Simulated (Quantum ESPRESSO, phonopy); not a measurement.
# Transverse optical mode of CaO at 1.05 V₀: a power law against the soft-mode law

I want to carry the infrared-active optical frequency of CaO to a crystal expanded by 5 %, as would be needed for a very hot refractory, without paying for another phonon calculation. Five computed volumes around equilibrium are to fix the law, and a sixth, held back, is to judge it. Two simple laws compete: a constant Grüneisen parameter, and a force constant that falls in a straight line.

CaO here has the rock-salt structure. Its two-atom cell has a single, triply degenerate optical mode at the zone centre, so there is no other optical mode there for it to cross. With the macroscopic field left out, this is the transverse frequency.

| quantity | symbol | value | unit | origin |
| --- | --- | --- | --- | --- |
| withheld volume over V₀ | v^* | 1.05 | – | setting of the series |
| frequency at V₀ | ω_0 | 292.04 | cm⁻¹ | computed [1] |
| frequency at 0.97 V₀ (first fitted row) | ω_a | 314.45 | cm⁻¹ | computed [1] |
| frequency at 1.03 V₀ (last fitted row) | ω_b | 270.17 | cm⁻¹ | computed [1] |

[1] Computed: Quantum ESPRESSO runs, post-processed by phonopy 4.10.0, DFT LDA, scalar-relativistic, plane waves, GBRV ultrasoft pseudopotentials.

## Two ways to soften

I write v = V/V₀. The mode Grüneisen parameter is

γ = −d ln ω / d ln V.

My first approximation is to hold γ constant over the whole range. Integration then gives

ω = ω₀ v^(−γ),

which is a straight line of Y = 100 ln(ω/ω₀) against X = 100 ln v, with slope −γ.

The rival starts from ω² being a force constant over a mass. The mass is fixed. I take the force constant as a short-range restoring term less a long-range electrostatic one, let the first fall linearly with volume and hold the second still. This is Cochran's form:

ω² = ω₀²[1 − 2γ₀(v − 1)].

Differentiating it gives γ = γ₀v/[1 − 2γ₀(v − 1)], so that at v = 1

dγ/d ln V = γ₀(1 + 2γ₀).

The power law has zero for the same derivative. The curvature of the data can therefore place the real mode between the two laws or beyond them.

## The straight line

In the table, u and w are X and Y less their means. The sums of the last two columns are S_xx and S_xy.

Fitted rows; u = X less its mean, w = Y less its mean; the sums of the last two columns are S_xx and S_xy (computed: Quantum ESPRESSO runs, post-processed by phonopy 4.10.0, DFT LDA, scalar-relativistic, plane waves, GBRV ultrasoft pseudopotentials):

| V/V₀ | ω (cm⁻¹) | P (GPa) | X | Y | u | w | u² | u·w |
| --- | --- | --- | --- | --- | --- | --- | --- | --- |
| 0.97 | 314.45 | 4.27 | −3.046 | 7.393 | −3.0236 | 7.4896 | 9.142 | −22.646 |
| 0.985 | 303.18 | 2.07 | −1.511 | 3.744 | −1.4886 | 3.8406 | 2.216 | −5.717 |
| 1 | 292.04 | 0.05 | 0.000 | 0.000 | 0.0224 | 0.0966 | 0.001 | 0.002 |
| 1.015 | 281.05 | −1.82 | 1.489 | −3.836 | 1.5114 | −3.7394 | 2.284 | −5.652 |
| 1.03 | 270.17 | −3.54 | 2.956 | −7.784 | 2.9784 | −7.6874 | 8.871 | −22.896 |
| sum |  |  | −0.112 | −0.483 |  |  | 22.514 | −56.909 |
| mean |  |  | −0.0224 | −0.0966 |  |  |  |  |

The least-squares slope is

−γ = S_xy/S_xx = −56.909/22.514 = −2.528,

so γ = 2.53. The intercept is

a = −0.0966 − (−2.528) × (−0.0224) = −0.1532.

A constant γ would put the line through the origin, apart from numerical noise. I keep the fitted intercept and look at what the line leaves over.

Residuals of the line, Y less (intercept + slope × X) (arithmetic):

| X | Y | line | residual |
| --- | --- | --- | --- |
| −3.046 | 7.393 | 7.5471 | −0.1541 |
| −1.511 | 3.744 | 3.6666 | 0.0774 |
| 0.000 | 0.000 | −0.1532 | 0.1532 |
| 1.489 | −3.836 | −3.9174 | 0.0814 |
| 2.956 | −7.784 | −7.6260 | −0.1580 |

Squaring the five residuals, adding them, dividing by 5 − 2 = 3 and taking the root gives a scatter s = 0.17, in per cent of ω. The residuals are not random, however: both ends lie below the line and the middle three rows above it. So γ changes with volume.

The outer intervals show how fast. Dividing the fall of Y by the rise of X gives a local γ of about 2.4 between the first two rows and about 2.7 between the last two. The midpoints of these intervals are about 0.045 apart in ln V, so dγ/d ln V is roughly 7. With γ₀ near 2.5 the soft-mode law asks for about 15. The mode sits about halfway between the two laws.

## Out to 1.05 V₀

For the power law,

X* = 100 × ln 1.05 = 4.879

ω(power law) = 292.04 cm⁻¹ × exp[(−0.1532 − 2.528 × 4.879)/100] = 257.76 cm⁻¹.

An error of 0.1 in γ would move this by about 0.5 %, or a little over 1 cm⁻¹. The standard error of prediction, which includes the distance from the centre of the data, is

σ = 0.17 × √[1 + 1/5 + (4.879 + 0.0224)²/22.514] = 0.26 %.

This formula assumes random scatter, so with curved residuals I take it as too small for an extrapolation.

For the soft-mode law I draw the line of ω² through the two end rows:

c = (270.17² − 314.45²)/(1.03 − 0.97) = −4.314×10⁵ cm⁻²

ω(soft mode) = √[270.17² − 4.314×10⁵ × (1.05 − 1.03)] = 253.70 cm⁻¹.

The same line reaches zero at

v_c = 1.03 + 270.17²/(4.314×10⁵) = 1.20.

That agrees with 1 + 1/(2γ₀) for γ₀ near 2.5. I read it only as a measure of how fast the force constant falls, since it lies far outside the data.

## The same slope under pressure

An experiment would squeeze the crystal, so I convert the slope. From the pressures at 0.985 and 1.015 V₀,

B₀ = −(−1.82 − 2.07) GPa / ln(1.015/0.985) = 130 GPa

dω/dP = γω₀/B₀ = 2.53 × 292.04 cm⁻¹ / 130 GPa = 5.68 cm⁻¹/GPa.

Two cautions apply before using γ for real CaO. LDA usually makes the volume of such an oxide too small by several per cent. Since γ rises by about 0.07 for each per cent of expansion, its value at the real volume should be higher by some tenths. The frequencies are also harmonic and belong to a static lattice, so for a hot crystal they give only the part of the shift that comes from expansion.

| step | symbol | value | unit |
| --- | --- | --- | --- |
| slope, −γ | -γ | −2.528 | – |
| intercept | a | −0.1532 | – |
| scatter about the line | s | 0.17 | – |
| Grüneisen parameter of the power law | γ | 2.53 | – |
| X at the withheld volume | X^* | 4.879 | – |
| predicted frequency, power law | ω^*_pow | 257.76 | cm⁻¹ |
| standard error of Y at the withheld row, which is the error of ω in per cent | σ_pred | 0.26 | – |
| slope of ω² in V/V₀ between the first and last fitted rows | c | −4.314×10⁵ | cm⁻² |
| predicted frequency, soft-mode law | ω^*_soft | 253.70 | cm⁻¹ |
| volume over V₀ at which that law would reach zero | v_c | 1.20 | – |
| bulk modulus from the pressures at 0.985 and 1.015 V₀ | B_0 | 130 | GPa |
| pressure coefficient at V₀ | dω/dP | 5.68 | cm⁻¹/GPa |

## Against the withheld volume

The reference is the full phonon calculation at 1.05 V₀, at the same LDA level as the fitted rows. The test is therefore of the two laws as extrapolations.

| quantity | by hand | reference | unit | hand value less reference |
| --- | --- | --- | --- | --- |
| frequency at 1.05 V₀, power law | 257.76 | 255.82 (a) | cm⁻¹ | +1.9 (+0.8 %) |
| the same, soft-mode law | 253.70 | 255.82 (a) | cm⁻¹ | −2.1 (−0.8 %) |

(a) Full calculation of the withheld volume, by Quantum ESPRESSO runs, post-processed by phonopy 4.10.0, DFT LDA, scalar-relativistic, plane waves, GBRV ultrasoft pseudopotentials.

The power law is nearer by only 0.2 cm⁻¹, which is practically a tie, with the computed value between the two predictions. The contest was also slightly uneven. The soft-mode line was pinned to the last fitted row, while the least-squares line passes 0.158 % above that row, worth about 0.4 cm⁻¹. Started from the same row with the same slope, the power law would miss by about 1.5 cm⁻¹. I therefore prefer it, by a small margin.

Its miss is about three times the standard error, and the fitted rows already show the cause. A γ rising at 7 per unit of ln V adds −½ × 7 × (ln v)² to ln ω, about −0.8 % at 1.05 V₀. The fitted intercept has taken up some 0.15 % of this, so the line should end about 0.7 % too high. That is nearly the whole miss.

The soft-mode law errs the other way, and this too shows inside the fitted range. If ω² fell in equal steps, the steps in ω would have to grow as ω fell. Instead they shrink: the step in the last interval is about 0.4 cm⁻¹ smaller than in the first. The likely reason, argued from sign alone, is that short-range repulsion dies away roughly exponentially with distance, so its fall slows on expansion and leaves the mode stiffer than a straight line allows. The electrostatic term, which I held still, weakens as the cell grows; if it goes as 1/V, it bends ω² the opposite way and can only offset part of this.

For CaO, then, either law serves to about 1 % at 5 % expansion. Farther out their errors should grow in opposite directions, the power law leaving the mode too stiff and the soft-mode law too soft.

Wall times in the study that this comes from, which may hold more runs than are used here (Quantum ESPRESSO's pw.x, LDA, CaO, 2 atoms, k-mesh 8×8×8, cutoff 45 Ry), all on 8 MPI ranks of Arm Neoverse V2, shared host:

| run | runs | wall time |
| --- | --- | --- |
| cell relaxation | 1 | 6.1 s |
| SCF | 6 | 1.8 to 1.9 s each |

[Starting structures of one or more of these runs were taken from the Crystallography Open Database.]

[This study's Quantum ESPRESSO runs used version 7.5.]
